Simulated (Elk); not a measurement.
# Which kernel shows the exciton? All-electron spectra of AlN (F-43m), part 2 of 2

Aim: the absorption spectrum of AlN (F-43m) from independent particles, RPA, two TDDFT kernels and the Bethe-Salpeter equation.

Elk 11.2.3 (patched build); PBE with a scissors shift, linear response and BSE, all-electron APW+lo. Known limits of the many-body steps: not at the basis limit; coarse k mesh; bindings not settled in the k mesh.

So far. Step 7 (Bootstrap kernel): ε(0) = 4.97, tallest peak 16.3 at 7.92 eV. Step 8 (Adiabatic LDA kernel): ε(0) = 4.38, tallest peak 11.8 at 8.32 eV.

### 10. BSE

Level of this step: Bethe-Salpeter equation on PBE with a scissors shift, all-electron APW+lo (Elk).

Light makes an electron and a hole together. The Bethe-Salpeter equation adds their screened attraction and their exchange, in a window of bands around the gap.

File elk.in:

```
tasks
  185
  186
  187

xctype
  20

rgkmax
  8.5

gmaxvr
  18.0

lmaxapw
  10

lmaxo
  8

nxlo
  2

lorbcnd
  .true.

autolinengy
  .true.

tshift
  .false.

ngridk
  4 4 4

vkloff
  0.05 0.15 0.25

nempty
  10

swidth
  0.00551

scissor
  0.04930

gmaxrf
  2.5

wplot
  290 100 0
  0.0 0.5342

optcomp
  1 1
  2 2
  3 3

nvbse
  3

ncbse
  3

sppath
  './'

avec
  -0.0000000000 4.1271496856 4.1271496856
  4.1271496856 -0.0000000000 4.1271496856
  4.1271496856 4.1271496856 -0.0000000000

atoms
  2
  'Al.in'
  1
  0.0000000000 0.0000000000 0.0000000000
  'N.in'
  1
  0.7500000000 0.7500000000 0.7500000000
```

Started as:

```
> OMP_NUM_THREADS=4 elk > log
```

Numbers of over 12 decimals in the logs are rounded to 6 here.

Output:

```text
┌─────────────────────────────────┐
│ Elk code version 11.2.3 started │
└─────────────────────────────────┘

Info(readinput): the functional depends on the density's gradient
 muffin-tin radial points multiplied by    2.00000
 (not where nrmtscf is given)

┌────────────────────┐
│ Current task : 185 │
└────────────────────┘
Info(checkmt): changed muffin-tin radius of species 1 (Al) from   2.2000 to   1.9383
Info(checkmt): changed muffin-tin radius of species 2 (N) from   1.8000 to   1.5859

Info(writehmlbse): setting up BSE Hamiltonian matrix
Info(hmlxbse): 1 of 64 k-points
Info(hmlxbse): 2 of 64 k-points
[... further progress lines ...]

Info(writehmlbse): BSE Hamiltonian matrix written to HMLBSE.OUT

┌────────────────────┐
│ Current task : 186 │
└────────────────────┘
Info(writeevbse): diagonalising the BSE Hamiltonian matrix

Info(writeevbse):
 BSE eigenvectors and eigenvalues written to EVBSE.OUT
 BSE eigenvalues written to EIGVAL_BSE.OUT

┌────────────────────┐
│ Current task : 187 │
└────────────────────┘

Info(dielectric_bse):
 dielectric tensor written to EPSILON_BSE_ij.OUT
 for components
  i = 1, j = 1
  i = 2, j = 2
  i = 3, j = 3

┌──────────────────┐
│ Elk code stopped │
└──────────────────┘
```

Elapsed: 27 s, on 4 threads of Arm Neoverse V1, shared host; peak memory 0.11 GiB; 2 min of CPU time.

ε(0) = 4.80, tallest peak 15.6 at 7.07 eV; lowest state 5.020 eV.

The ε₂, BSE has structure finer than the step of the table below, so its rows give means over 0.5 eV, whole bins alone (the curve runs from 0 to 14.5 eV). Peaks (eV: height): 5.06: 6.72, 5.86: 9.09, 7.07: 15.6, 10.43: 7.09.

Broadening 0.15 eV; scissors 1.34 eV from TB09; shifted mesh; transition window only; mean of xx, yy and zz. Limits: finite bands, cutoff and mesh; coarse k mesh; exciton not shown settled in the k mesh. ε₂, BSE against photon energy; means over each step:

| photon energy (eV) | ε₂, BSE |
| --- | --- |
| 0.5 | 0.0113 |
| 1.0 | 0.0236 |
| 1.5 | 0.0377 |
| 2.0 | 0.0555 |
| 2.5 | 0.0796 |
| 3.0 | 0.116 |
| 3.5 | 0.178 |
| 4.0 | 0.314 |
| 4.5 | 0.858 |
| 5.0 | 4.76 |
| 5.5 | 4.03 |
| 6.0 | 6.81 |
| 6.5 | 4.94 |
| 7.0 | 13.9 |
| 7.5 | 9.00 |
| 8.0 | 5.69 |
| 8.5 | 5.50 |
| 9.0 | 2.91 |
| 9.5 | 1.32 |
| 10.0 | 3.17 |
| 10.5 | 6.24 |
| 11.0 | 5.25 |
| 11.5 | 3.88 |
| 12.0 | 3.29 |
| 12.5 | 2.16 |
| 13.0 | 2.37 |
| 13.5 | 1.69 |
| 14.0 | 1.68 |

### 11. BSE, triplet (no exchange term)

Changes to elk.in since step 10:

```diff
@@ -65,2 +65,5 @@
 
+hxbse
+  .false.
+
 sppath
```

Started as:

```
> OMP_NUM_THREADS=4 elk > log
```

Output:

```text
┌─────────────────────────────────┐
│ Elk code version 11.2.3 started │
└─────────────────────────────────┘

Info(readinput): the functional depends on the density's gradient
 muffin-tin radial points multiplied by    2.00000
 (not where nrmtscf is given)

┌────────────────────┐
│ Current task : 185 │
└────────────────────┘
Info(checkmt): changed muffin-tin radius of species 1 (Al) from   2.2000 to   1.9383
Info(checkmt): changed muffin-tin radius of species 2 (N) from   1.8000 to   1.5859

Info(writehmlbse): setting up BSE Hamiltonian matrix
Info(hmldbse): 1 of 64 k-points
Info(hmldbse): 2 of 64 k-points
[... further progress lines ...]

Info(writehmlbse): BSE Hamiltonian matrix written to HMLBSE.OUT

┌────────────────────┐
│ Current task : 186 │
└────────────────────┘
Info(writeevbse): diagonalising the BSE Hamiltonian matrix

Info(writeevbse):
 BSE eigenvectors and eigenvalues written to EVBSE.OUT
 BSE eigenvalues written to EIGVAL_BSE.OUT

┌────────────────────┐
│ Current task : 187 │
└────────────────────┘

Info(dielectric_bse):
 dielectric tensor written to EPSILON_BSE_ij.OUT
 for components
  i = 1, j = 1
  i = 2, j = 2
  i = 3, j = 3

┌──────────────────┐
│ Elk code stopped │
└──────────────────┘
```

Run time: 19 s. Hardware: 4 threads; peak memory 0.1 GiB; 74 s of CPU time.

The lowest triplet lies at 4.953 eV; without spin-orbit coupling triplets are dark, so no spectrum is read.

### 12. BSE, no direct term

Changes to elk.in since step 11:

```diff
@@ -65,3 +65,3 @@
 
-hxbse
+hdbse
   .false.
```

Started as:

```
> OMP_NUM_THREADS=4 elk > log
```

Output:

```text
┌─────────────────────────────────┐
│ Elk code version 11.2.3 started │
└─────────────────────────────────┘

Info(readinput): the functional depends on the density's gradient
 muffin-tin radial points multiplied by    2.00000
 (not where nrmtscf is given)

┌────────────────────┐
│ Current task : 185 │
└────────────────────┘
Info(checkmt): changed muffin-tin radius of species 1 (Al) from   2.2000 to   1.9383
Info(checkmt): changed muffin-tin radius of species 2 (N) from   1.8000 to   1.5859

Info(writehmlbse): setting up BSE Hamiltonian matrix
Info(hmlxbse): 2 of 64 k-points
Info(hmlxbse): 1 of 64 k-points
[... further progress lines ...]

Info(writehmlbse): BSE Hamiltonian matrix written to HMLBSE.OUT

┌────────────────────┐
│ Current task : 186 │
└────────────────────┘
Info(writeevbse): diagonalising the BSE Hamiltonian matrix

Info(writeevbse):
 BSE eigenvectors and eigenvalues written to EVBSE.OUT
 BSE eigenvalues written to EIGVAL_BSE.OUT

┌────────────────────┐
│ Current task : 187 │
└────────────────────┘

Info(dielectric_bse):
 dielectric tensor written to EPSILON_BSE_ij.OUT
 for components
  i = 1, j = 1
  i = 2, j = 2
  i = 3, j = 3

┌──────────────────┐
│ Elk code stopped │
└──────────────────┘
```

Elapsed: 9.2 s, on 4 threads; peak memory 0.11 GiB; 45 s of CPU time.

ε(0) = 3.98, tallest peak 11.7 at 8.52 eV; lowest state 5.814 eV.

### 13. BSE, fewer transitions

Changes to elk.in since step 12:

```diff
@@ -60,9 +60,6 @@
 nvbse
-  3
+  2
 
 ncbse
-  3
-
-hdbse
-  .false.
+  2
```

Started as:

```
> OMP_NUM_THREADS=4 elk > log
```

Output:

```text
┌─────────────────────────────────┐
│ Elk code version 11.2.3 started │
└─────────────────────────────────┘

Info(readinput): the functional depends on the density's gradient
 muffin-tin radial points multiplied by    2.00000
 (not where nrmtscf is given)

┌────────────────────┐
│ Current task : 185 │
└────────────────────┘
Info(checkmt): changed muffin-tin radius of species 1 (Al) from   2.2000 to   1.9383
Info(checkmt): changed muffin-tin radius of species 2 (N) from   1.8000 to   1.5859

Info(writehmlbse): setting up BSE Hamiltonian matrix
Info(hmlxbse): 1 of 64 k-points
Info(hmlxbse): 2 of 64 k-points
[... further progress lines ...]

Info(writehmlbse): BSE Hamiltonian matrix written to HMLBSE.OUT

┌────────────────────┐
│ Current task : 186 │
└────────────────────┘
Info(writeevbse): diagonalising the BSE Hamiltonian matrix

Info(writeevbse):
 BSE eigenvectors and eigenvalues written to EVBSE.OUT
 BSE eigenvalues written to EIGVAL_BSE.OUT

┌────────────────────┐
│ Current task : 187 │
└────────────────────┘

Info(dielectric_bse):
 dielectric tensor written to EPSILON_BSE_ij.OUT
 for components
  i = 1, j = 1
  i = 2, j = 2
  i = 3, j = 3

┌──────────────────┐
│ Elk code stopped │
└──────────────────┘
```

Wall time 21 s (4 threads); peak memory 0.1 GiB.

ε(0) = 4.17, tallest peak 15.2 at 7.07 eV; lowest state 5.024 eV.

### 14. BSE, beyond Tamm-Dancoff

Changes to elk.in since step 13:

```diff
@@ -60,6 +60,9 @@
 nvbse
-  2
+  3
 
 ncbse
-  2
+  3
+
+bsefull
+  .true.
```

Started as:

```
> OMP_NUM_THREADS=4 elk > log
```

Output:

```text
┌─────────────────────────────────┐
│ Elk code version 11.2.3 started │
└─────────────────────────────────┘

Info(readinput): the functional depends on the density's gradient
 muffin-tin radial points multiplied by    2.00000
 (not where nrmtscf is given)

┌────────────────────┐
│ Current task : 185 │
└────────────────────┘
Info(checkmt): changed muffin-tin radius of species 1 (Al) from   2.2000 to   1.9383
Info(checkmt): changed muffin-tin radius of species 2 (N) from   1.8000 to   1.5859

Info(writehmlbse): setting up BSE Hamiltonian matrix
Info(hmlxbse): 1 of 64 k-points
Info(hmlxbse): 2 of 64 k-points
[... further progress lines ...]

Info(writehmlbse): BSE Hamiltonian matrix written to HMLBSE.OUT

┌────────────────────┐
│ Current task : 186 │
└────────────────────┘
Info(writeevbse): diagonalising the BSE Hamiltonian matrix

Info(writeevbse):
 BSE eigenvectors and eigenvalues written to EVBSE.OUT
 BSE eigenvalues written to EIGVAL_BSE.OUT

┌────────────────────┐
│ Current task : 187 │
└────────────────────┘

Info(dielectric_bse):
 dielectric tensor written to EPSILON_BSE_ij.OUT
 for components
  i = 1, j = 1
  i = 2, j = 2
  i = 3, j = 3

┌──────────────────┐
│ Elk code stopped │
└──────────────────┘
```

Elapsed: 45 s, on 4 threads; peak memory 0.13 GiB.

ε(0) = 4.80, tallest peak 15.6 at 7.07 eV; lowest state 5.018 eV.

### 15. BSE, no conduction bands

Changes to elk.in since step 14:

```diff
@@ -63,6 +63,3 @@
 ncbse
-  3
-
-bsefull
-  .true.
+  0
```

Started as:

```
> OMP_NUM_THREADS=4 elk > log
```

Output:

```text
┌─────────────────────────────────┐
│ Elk code version 11.2.3 started │
└─────────────────────────────────┘

Info(readinput): the functional depends on the density's gradient
 muffin-tin radial points multiplied by    2.00000
 (not where nrmtscf is given)

┌────────────────────┐
│ Current task : 185 │
└────────────────────┘
Info(checkmt): changed muffin-tin radius of species 1 (Al) from   2.2000 to   1.9383
Info(checkmt): changed muffin-tin radius of species 2 (N) from   1.8000 to   1.5859

Error(genidxbse): invalid number of valence or conduction transition states : 3 0
```

Elapsed: 0.32 s, on 4 threads; peak memory 0.07 GiB.

The run stopped with an error after 0.32 s.

The program's words: Error(genidxbse): invalid number of valence or conduction transition states : 3 0

The fault put into this input: no conduction bands.

### 16. The spectra together

All on the shifted 4×4×4 mesh, broadened by 0.15 eV. Times are wall times on 4 threads of Arm Neoverse V1, shared host, good to a factor of about two. BSE times leave out the screening step.

| level | ε(0) | tallest peak (eV) | height | lowest state (eV) | binding (eV) | time |
| --- | --- | --- | --- | --- | --- | --- |
| independent particles | 4.53 | 8.32 | 12.5 | - | - | 1.2 s |
| RPA with local fields | 4.28 | 8.32 | 11.5 | - | - | 2.3 s |
| bootstrap kernel | 4.97 | 7.92 | 16.3 | - | - | 2.3 s |
| adiabatic LDA kernel | 4.38 | 8.32 | 11.8 | - | - | 2.9 s |
| BSE | 4.80 | 7.07 | 15.6 | 5.020 | 0.766 | 27 s |
| BSE, triplet (no exchange term) | - | - | - | 4.953 | 0.833 | 19 s |
| BSE, no direct term | 3.98 | 8.52 | 11.7 | 5.814 | -0.028 | 9.2 s |
| BSE, fewer transitions | 4.17 | 7.07 | 15.2 | 5.024 | 0.761 | 21 s |
| BSE, beyond Tamm-Dancoff | 4.80 | 7.07 | 15.6 | 5.018 | 0.767 | 45 s |

### 17. What came out

```yaml
pbe_gap: 3.32 eV
tb09_gap: 4.89 eV (loop not fully converged; the shift rests on it)
lowest_exciton_bse: 5.02 eV (not settled in the k mesh)
kernel_nearest_to_bse: bootstrap kernel
```

What this shows: Judged by the weight under ε₂ up to 1 eV above the direct gap, bootstrap kernel comes nearest to BSE (63 % of it); the others hold 34 % (independent particles), 33 % (adiabatic LDA kernel) and 33 % (RPA with local fields). BSE puts the lowest exciton at 5.02 eV, 0.77 eV under the least direct gap on this mesh; one mesh cell's Coulomb term is 0.87 eV, so the binding is not shown settled. Local fields lower ε(0) from 4.53 to 4.28. BSE gives 4.80 from its narrow window of bands, against 3.98 without the direct term. No kernel puts its tallest peak under the direct gap; smaller peaks under it are not judged by this test. The variant «triplet (no exchange term)» moves the lowest state by −0.067 eV. The variant «no direct term» moves the lowest state by +0.794 eV. The variant «fewer transitions» moves the lowest state by +0.004 eV. The variant «beyond Tamm-Dancoff» moves the lowest state by −0.001 eV. The mesh is coarse, so peak shapes are jagged and only trends between levels carry over. The shifted mesh breaks the symmetry, so axes that should agree can differ.

[Paths, hosts, dates, memory and timing lines, banners, echoed tables and standing remarks are left out of the program output.]

[Logs are printed without paths, hosts, clocks, repeated set-up lines and the standing remarks that a program may print on its own settings, such as how far it seeks lower states.]

[Runs of the session that timed out or met a known fault of the program may be left out.]

[Hosts, paths, dates, database ids (printed as entryN), source tags and the programs' standing remarks are cut or masked in the printed files.]
